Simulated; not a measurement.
# Direct or indirect: Li2O (Fm-3m)

```
O Li
1.0
     0.00000    2.30500    2.30500
     2.30500    0.00000    2.30500
     2.30500    2.30500    0.00000
O Li
1 2
Direct
  0.00000 0.00000 0.00000
  0.75000 0.75000 0.75000
  0.25000 0.25000 0.25000
```

Method: PBE, independent particles, without spin-orbit coupling, line width 0.2 eV (Gaussian). The band structure gives a fundamental gap of 5.00 eV. The spectrum of vertical transitions near the edge:

```json
{"E (eV)": "4.56", "Im ε, E ∥ xyz": "0.00"}
{"E (eV)": "4.68", "Im ε, E ∥ xyz": "0.00"}
{"E (eV)": "4.80", "Im ε, E ∥ xyz": "0.00"}
{"E (eV)": "4.92", "Im ε, E ∥ xyz": "0.00"}
{"E (eV)": "5.04", "Im ε, E ∥ xyz": "0.01"}
{"E (eV)": "5.16", "Im ε, E ∥ xyz": "0.04"}
{"E (eV)": "5.28", "Im ε, E ∥ xyz": "0.14"}
{"E (eV)": "5.40", "Im ε, E ∥ xyz": "0.31"}
{"E (eV)": "5.52", "Im ε, E ∥ xyz": "0.49"}
{"E (eV)": "5.64", "Im ε, E ∥ xyz": "0.64"}
{"E (eV)": "5.76", "Im ε, E ∥ xyz": "0.75"}
{"E (eV)": "5.88", "Im ε, E ∥ xyz": "0.85"}
{"E (eV)": "6.00", "Im ε, E ∥ xyz": "0.93"}
{"E (eV)": "6.12", "Im ε, E ∥ xyz": "1.03"}
{"E (eV)": "6.24", "Im ε, E ∥ xyz": "1.20"}
{"E (eV)": "6.36", "Im ε, E ∥ xyz": "1.58"}
{"E (eV)": "6.48", "Im ε, E ∥ xyz": "2.20"}
{"E (eV)": "6.60", "Im ε, E ∥ xyz": "2.98"}
```

Task: Is the gap direct or indirect, and about where do vertical transitions set in?

Result: Indirect, by the band path, whose least direct gap is 5.31 eV. The curves fit this: they stay near zero above 5.00 eV and rise only from about 5.3 eV, though a forbidden direct transition would look alike. Lines are broadened by 0.2 eV, which spreads the edge, and phonons, which would give weak absorption from the fundamental gap up, are left out.

What the underlying runs cost (PBE, Li2O, 3 atoms, k-mesh 8×8×8, cutoff 420 eV), all on 4 threads of Intel Xeon Platinum 8559C (Emerald Rapids), shared host:

| run | dense mesh | wall time |
| --- | --- | --- |
| SCF and bands | – | 0.35 s |
| SCF and optical response | 12×12×12 | 1.7 s |

[Logs are printed without paths, hosts, clocks, repeated set-up lines and the standing remarks that a program may print on its own settings, such as how far it seeks lower states.]
